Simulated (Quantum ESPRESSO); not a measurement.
# ZrO2 (Fm-3m): phonons against volume, part 4 of 8

Aim: how the vibrations of ZrO2 shift with volume, and the expansion that follows.

Quantum ESPRESSO 7.5; DFT LDA, scalar-relativistic, plane waves, GBRV ultrasoft pseudopotentials.

So far. Step 3 (Finding the static equilibrium): After the last step pw.x solved the final cell once more on a basis chosen for it, which moves the energy without moving the atoms. Step 4 (Self-consistent run): On a basis chosen for the relaxed cell the pressure is 0.034 GPa, small enough for phonons.

The database entry behind the starting cell differs from later determinations by our own check (about 0.5 % short), so it need not match the best structure at ambient conditions.

### Step 5. Zone-centre response

In a polar crystal the Born charges and ε∞ give the long-range dipole term that a finite supercell misses. They are those of this k-mesh and were not tested on a denser one; where the gap is small they converge slowly, and the LO modes with them.

The input, ph.in:

```
phonons
&INPUTPH
  prefix = 'x'
  outdir = './tmp'
  fildyn = 'x.dyn'
  tr2_ph = 1.0d-18
  epsil  = .true.
/
0.000000000 0.000000000 0.000000000
```

The input, scf.in:

```
&CONTROL
  calculation = 'scf'
  prefix      = 'x'
  outdir      = './tmp'
  pseudo_dir  = './pseudo'
  tprnfor     = .true.
  tstress     = .true.
/
&SYSTEM
  ibrav       = 0
  nat         = 3
  ntyp        = 2
  ecutwfc     = 45.0
  ecutrho     = 270.0
  occupations = 'fixed'
  nbnd        = 14
/
&ELECTRONS
  conv_thr         = 1.0d-12
  mixing_beta      = 0.7
  electron_maxstep = 100
/
ATOMIC_SPECIES
 Zr     91.2240  Zr.upf
 O      15.9990  O.upf
CELL_PARAMETERS angstrom
     0.000000000    2.514113162    2.514113162
     2.514113162    0.000000000    2.514113162
     2.514113162    2.514113162    0.000000000
ATOMIC_POSITIONS crystal
 Zr     0.000000000   0.000000000   0.000000000
 O      0.250000000   0.250000000   0.250000000
 O      0.750000000   0.750000000   0.750000000
K_POINTS automatic
 8 8 8 0 0 0
```

Run with:

```sh
$ OMP_NUM_THREADS=1 mpirun -n 8 ph.x -nk 8 -in ph.in > ph.out
```

Output:

```text
[banner, memory and clock lines left out]
Program PHONON v.7.5

     ./tmp/x.save/

     IMPORTANT: XC functional enforced from input :
     Exchange-correlation= PZ
                           (   1   1   0   0   0   0   0)
     Any further DFT definition will be discarded
     Please, verify this is what you really want

     G-vector sticks info

     Check: negative core charge=   -0.000003

     negative rho (up, down):  6.454E-02 0.000E+00
     Reading collected, re-writing distributed wavefunctions in ./tmp/

     Number and degeneracy of irreps per q-point
       N         xq(1)         xq(2)         xq(3)   N irreps
       1   0.000000000   0.000000000   0.000000000       3
        3   3   3

     Calculation of q =    0.0000000   0.0000000   0.0000000

     phonons

     bravais-lattice index     =            0
     lattice parameter (alat)  =       6.7189  a.u.
     unit-cell volume          =     214.4772 (a.u.)^3
     number of atoms/cell      =            3
     number of atomic types    =            2
     kinetic-energy cut-off    =      45.0000  Ry
     charge density cut-off    =     270.0000  Ry
     convergence threshold     =      1.0E-18
     beta                      =       0.7000
     number of iterations used =            4
     Exchange-correlation= PZ
                           (   1   1   0   0   0   0   0)

     celldm(1)=    6.71891  celldm(2)=    0.00000  celldm(3)=    0.00000
     celldm(4)=    0.00000  celldm(5)=    0.00000  celldm(6)=    0.00000

     crystal axes: (cart. coord. in units of alat)
               a(1) = (  0.0000  0.7071  0.7071 )
               a(2) = (  0.7071  0.0000  0.7071 )
               a(3) = (  0.7071  0.7071  0.0000 )

     reciprocal axes: (cart. coord. in units 2 pi/alat)
               b(1) = ( -0.7071  0.7071  0.7071 )
               b(2) = (  0.7071 -0.7071  0.7071 )
               b(3) = (  0.7071  0.7071 -0.7071 )

     Atoms inside the unit cell:

     Cartesian axes

     site n.  atom      mass           positions (alat units)
        1  Zr     91.2240   tau(    1) = (    0.00000    0.00000    0.00000  )
        2  O      15.9990   tau(    2) = (    0.35355    0.35355    0.35355  )
        3  O      15.9990   tau(    3) = (    1.06066    1.06066    1.06066  )

     Computing dynamical matrix for
                    q = (   0.0000000   0.0000000   0.0000000 )

     49 Sym.Ops. (with q -> -q+G )

     G cutoff =  308.7460  (  16145 G-vectors)     FFT grid: ( 36, 36, 36)
     G cutoff =  205.8307  (   8801 G-vectors)  smooth grid: ( 30, 30, 30)
     number of k points=    29
                       cart. coord. in units 2pi/alat
        k(    1) = (   0.0000000   0.0000000   0.0000000), wk =   0.0039062
        k(    2) = (   0.0883883   0.0883883  -0.0883883), wk =   0.0312500
        k(    3) = (   0.1767767   0.1767767  -0.1767767), wk =   0.0312500
        k(    4) = (   0.2651650   0.2651650  -0.2651650), wk =   0.0312500
        k(    5) = (  -0.3535534  -0.3535534   0.3535534), wk =   0.0156250
        k(    6) = (   0.1767767   0.0000000   0.0000000), wk =   0.0234375
        k(    7) = (   0.2651650   0.0883883  -0.0883883), wk =   0.0937500
        k(    8) = (   0.3535534   0.1767767  -0.1767767), wk =   0.0937500
        k(    9) = (  -0.2651650  -0.4419417   0.4419417), wk =   0.0937500
        k(   10) = (  -0.1767767  -0.3535534   0.3535534), wk =   0.0937500
        k(   11) = (  -0.0883883  -0.2651650   0.2651650), wk =   0.0937500
        k(   12) = (   0.0000000  -0.1767767   0.1767767), wk =   0.0468750
        k(   13) = (   0.3535534   0.0000000   0.0000000), wk =   0.0234375
        k(   14) = (   0.4419417   0.0883883  -0.0883883), wk =   0.0937500
        k(   15) = (  -0.1767767  -0.5303301   0.5303301), wk =   0.0937500
        k(   16) = (  -0.0883883  -0.4419417   0.4419417), wk =   0.0937500
[...]
k(   22) = (   0.3535534   0.1767767   0.0000000), wk =   0.0937500
        k(   23) = (  -0.2651650  -0.4419417   0.6187184), wk =   0.1875000
        k(   24) = (  -0.1767767  -0.3535534   0.5303301), wk =   0.0937500
        k(   25) = (  -0.1767767  -0.5303301   0.7071068), wk =   0.0937500
        k(   26) = (  -0.0883883  -0.4419417   0.6187184), wk =   0.1875000
        k(   27) = (   0.0000000  -0.3535534   0.5303301), wk =   0.0937500
        k(   28) = (  -0.7071068   0.1767767  -0.0000000), wk =   0.0468750
        k(   29) = (  -0.7071068   0.3535534   0.0000000), wk =   0.0234375

     PseudoPot. # 1 for Zr read from file:
     ./pseudo/Zr.upf
     Pseudo is Ultrasoft + core correction, Zval = 12.0
     Using radial grid of  887 points,  6 beta functions with:
                l(1) =   0
                l(2) =   0
                l(3) =   1
                l(4) =   1
                l(5) =   2
                l(6) =   2
     Q(r) pseudized with  6 coefficients,  rinner =    1.200   1.200   1.200
                                                       1.200   1.200

     PseudoPot. # 2 for O  read from file:
     ./pseudo/O.upf
     Pseudo is Ultrasoft + core correction, Zval =  6.0
     Using radial grid of  737 points,  5 beta functions with:
                l(1) =   0
                l(2) =   0
                l(3) =   1
                l(4) =   1
                l(5) =   2
     Q(r) pseudized with  8 coefficients,  rinner =    0.900   0.900   0.900
                                                       0.900   0.900

     Mode symmetry, O_h (m-3m)  point group:

     Electric field:
     Dielectric constant
     Born effective charges as d Force / d E

     Atomic displacements:
     There are    3 irreducible representations

     Representation     1      3 modes -  To be done

     Representation     2      3 modes -  To be done

     Representation     3      3 modes -  To be done

     Alpha used in Ewald sum =   2.6000

     negative rho (up, down):  6.454E-02 0.000E+00

     Electric Fields Calculation

      thresh= 1.000E-02 alpha_mix =  0.700 |ddv_scf|^2 =  4.616E-08

      thresh= 2.149E-05 alpha_mix =  0.700 |ddv_scf|^2 =  1.359E-09

      thresh= 3.686E-06 alpha_mix =  0.700 |ddv_scf|^2 =  6.395E-11

      thresh= 7.997E-07 alpha_mix =  0.700 |ddv_scf|^2 =  1.687E-12

      thresh= 1.299E-07 alpha_mix =  0.700 |ddv_scf|^2 =  3.406E-14

      thresh= 1.846E-08 alpha_mix =  0.700 |ddv_scf|^2 =  6.104E-17

      thresh= 7.813E-10 alpha_mix =  0.700 |ddv_scf|^2 =  2.684E-18

      thresh= 1.638E-10 alpha_mix =  0.700 |ddv_scf|^2 =  1.062E-20

     End of electric fields calculation

          Dielectric constant in cartesian axis

          (       5.803913655      -0.000000000      -0.000000000 )
          (      -0.000000000       5.803913655      -0.000000000 )
          (      -0.000000000      -0.000000000       5.803913655 )

          Effective charges (d Force / dE) in cartesian axis without acoustic sum rule applied (asr)

           atom    1  Zr    Mean Z*:        5.74398
      Ex  (        5.74398       -0.00000        0.00000 )
      Ey  (        0.00000        5.74398        0.00000 )
      Ez  (       -0.00000        0.00000        5.74398 )
           atom    2  O     Mean Z*:       -2.87389
      Ex  (       -2.87389       -0.00000        0.00000 )
      Ey  (        0.00000       -2.87389        0.00000 )
      Ez  (        0.00000        0.00000       -2.87389 )
           atom    3  O     Mean Z*:       -2.87389
      Ex  (       -2.87389       -0.00000       -0.00000 )
      Ey  (        0.00000       -2.87389        0.00000 )
      Ez  (       -0.00000        0.00000       -2.87389 )

          Effective charges Sum: Mean:       -0.00380
             -0.00380        0.00000       -0.00000
             -0.00000       -0.00380        0.00000
              0.00000        0.00000       -0.00380

          Effective charges (d Force / dE) in cartesian axis with asr applied:
           atom    1  Zr    Mean Z*:        5.74525
      E*x (        5.74525       -0.00000        0.00000 )
      E*y (        0.00000        5.74525       -0.00000 )
      E*z (        0.00000        0.00000        5.74525 )
           atom    2  O     Mean Z*:       -2.87263
      E*x (       -2.87263        0.00000        0.00000 )
      E*y (       -0.00000       -2.87263        0.00000 )
      E*z (        0.00000       -0.00000       -2.87263 )
           atom    3  O     Mean Z*:       -2.87263
      E*x (       -2.87263        0.00000       -0.00000 )
      E*y (       -0.00000       -2.87263        0.00000 )
      E*z (       -0.00000       -0.00000       -2.87263 )

     Representation #   1 modes #   1   2   3

     Self-consistent Calculation

      thresh= 1.000E-02 alpha_mix =  0.700 |ddv_scf|^2 =  1.505E-06

      thresh= 1.227E-04 alpha_mix =  0.700 |ddv_scf|^2 =  4.316E-08

      thresh= 2.078E-05 alpha_mix =  0.700 |ddv_scf|^2 =  1.890E-11

      thresh= 4.348E-07 alpha_mix =  0.700 |ddv_scf|^2 =  1.981E-13

      thresh= 4.450E-08 alpha_mix =  0.700 |ddv_scf|^2 =  3.638E-16

      thresh= 1.907E-09 alpha_mix =  0.700 |ddv_scf|^2 =  8.618E-18

      thresh= 2.936E-10 alpha_mix =  0.700 |ddv_scf|^2 =  9.351E-20

     End of self-consistent calculation

     Convergence has been achieved

     Representation #   2 modes #   4   5   6

     Self-consistent Calculation

      thresh= 1.000E-02 alpha_mix =  0.700 |ddv_scf|^2 =  6.885E-07

[...]
End of self-consistent calculation

     Convergence has been achieved

     Representation #   3 modes #   7   8   9

     Self-consistent Calculation

      thresh= 1.000E-02 alpha_mix =  0.700 |ddv_scf|^2 =  1.562E-06

      thresh= 1.250E-04 alpha_mix =  0.700 |ddv_scf|^2 =  1.029E-07

      thresh= 3.208E-05 alpha_mix =  0.700 |ddv_scf|^2 =  5.584E-10

      thresh= 2.363E-06 alpha_mix =  0.700 |ddv_scf|^2 =  3.386E-12

      thresh= 1.840E-07 alpha_mix =  0.700 |ddv_scf|^2 =  3.427E-14

      thresh= 1.851E-08 alpha_mix =  0.700 |ddv_scf|^2 =  1.951E-16

      thresh= 1.397E-09 alpha_mix =  0.700 |ddv_scf|^2 =  1.690E-18

      thresh= 1.300E-10 alpha_mix =  0.700 |ddv_scf|^2 =  2.830E-20

     End of self-consistent calculation

     Convergence has been achieved

     Number of q in the star =    1
     List of q in the star:
          1   0.000000000   0.000000000   0.000000000

          Dielectric constant in cartesian axis

          (       5.803913655      -0.000000000      -0.000000000 )
          (      -0.000000000       5.803913655      -0.000000000 )
          (      -0.000000000      -0.000000000       5.803913655 )

          Effective charges (d Force / dE) in cartesian axis without acoustic sum rule applied (asr)

           atom    1  Zr    Mean Z*:        5.74398
      Ex  (        5.74398       -0.00000        0.00000 )
      Ey  (        0.00000        5.74398        0.00000 )
      Ez  (       -0.00000        0.00000        5.74398 )
           atom    2  O     Mean Z*:       -2.87389
      Ex  (       -2.87389       -0.00000        0.00000 )
      Ey  (        0.00000       -2.87389        0.00000 )
      Ez  (        0.00000        0.00000       -2.87389 )
           atom    3  O     Mean Z*:       -2.87389
      Ex  (       -2.87389       -0.00000       -0.00000 )
      Ey  (        0.00000       -2.87389        0.00000 )
      Ez  (       -0.00000        0.00000       -2.87389 )

          Effective charges Sum: Mean:       -0.00380
             -0.00380        0.00000       -0.00000
             -0.00000       -0.00380        0.00000
              0.00000        0.00000       -0.00380

          Effective charges (d Force / dE) in cartesian axis with asr applied:
           atom    1  Zr    Mean Z*:        5.74525
      E*x (        5.74525       -0.00000        0.00000 )
      E*y (        0.00000        5.74525       -0.00000 )
      E*z (        0.00000        0.00000        5.74525 )
           atom    2  O     Mean Z*:       -2.87263
      E*x (       -2.87263        0.00000        0.00000 )
      E*y (       -0.00000       -2.87263        0.00000 )
      E*z (        0.00000       -0.00000       -2.87263 )
           atom    3  O     Mean Z*:       -2.87263
      E*x (       -2.87263        0.00000       -0.00000 )
      E*y (       -0.00000       -2.87263        0.00000 )
      E*z (       -0.00000       -0.00000       -2.87263 )

     Diagonalizing the dynamical matrix

     q = (    0.000000000   0.000000000   0.000000000 )

 **************************************************************************
     freq (    1) =      -0.231598 [THz] =      -7.725284 [cm-1]
     freq (    2) =      -0.231598 [THz] =      -7.725284 [cm-1]
     freq (    3) =      -0.231598 [THz] =      -7.725284 [cm-1]
     freq (    4) =       7.941153 [THz] =     264.888357 [cm-1]
     freq (    5) =       7.941153 [THz] =     264.888357 [cm-1]
     freq (    6) =       7.941153 [THz] =     264.888357 [cm-1]
     freq (    7) =      17.439461 [THz] =     581.717813 [cm-1]
     freq (    8) =      17.439461 [THz] =     581.717813 [cm-1]
     freq (    9) =      17.439461 [THz] =     581.717813 [cm-1]
 **************************************************************************

     Mode symmetry, O_h (m-3m)  point group:

     freq (   1-   3) =         -7.7  [cm-1]   --> T_1u G_15  G_4- I
     freq (   4-   6) =        264.9  [cm-1]   --> T_1u G_15  G_4- I
     freq (   7-   9) =        581.7  [cm-1]   --> T_2g G_25' G_5+ R
```

It took 56 s on 8 MPI ranks of Intel Xeon at 2.70GHz, shared host; 7.4 min of CPU time.

ε∞:

```
5.80 0.00 0.00
0.00 5.80 0.00
0.00 0.00 5.80
```

Born charge (rows field, columns displacement), before the sum rule (e), principal values of the symmetric part by kind of site:

```
atom  atoms with these values    low  middle   high   mean
 Zr1                        1   5.74    5.74   5.74   5.74
  O2                        2  -2.87   -2.87  -2.87  -2.87
```

In full for O2:

```
-2.87  0.00  0.00
 0.00 -2.87  0.00
 0.00  0.00 -2.87
```

The Born charges sum to zero within 0.0038 e; the rest is removed before use. Acoustic frequencies in this log differ from zero by the error of the sum rule, which ph.x does not impose.

(Part 4 of 8 ends here.)

[Logs are printed without paths, hosts, clocks, repeated set-up lines and the standing remarks that a program may print on its own settings, such as how far it seeks lower states.]

[Hosts, paths, dates, database ids (printed as entryN), source tags and the programs' standing remarks are cut or masked in the printed files.]

[A step with changed settings may run another functional than the one named; its input shows which.]

[Of the runs on displaced cells, only some may be shown.]
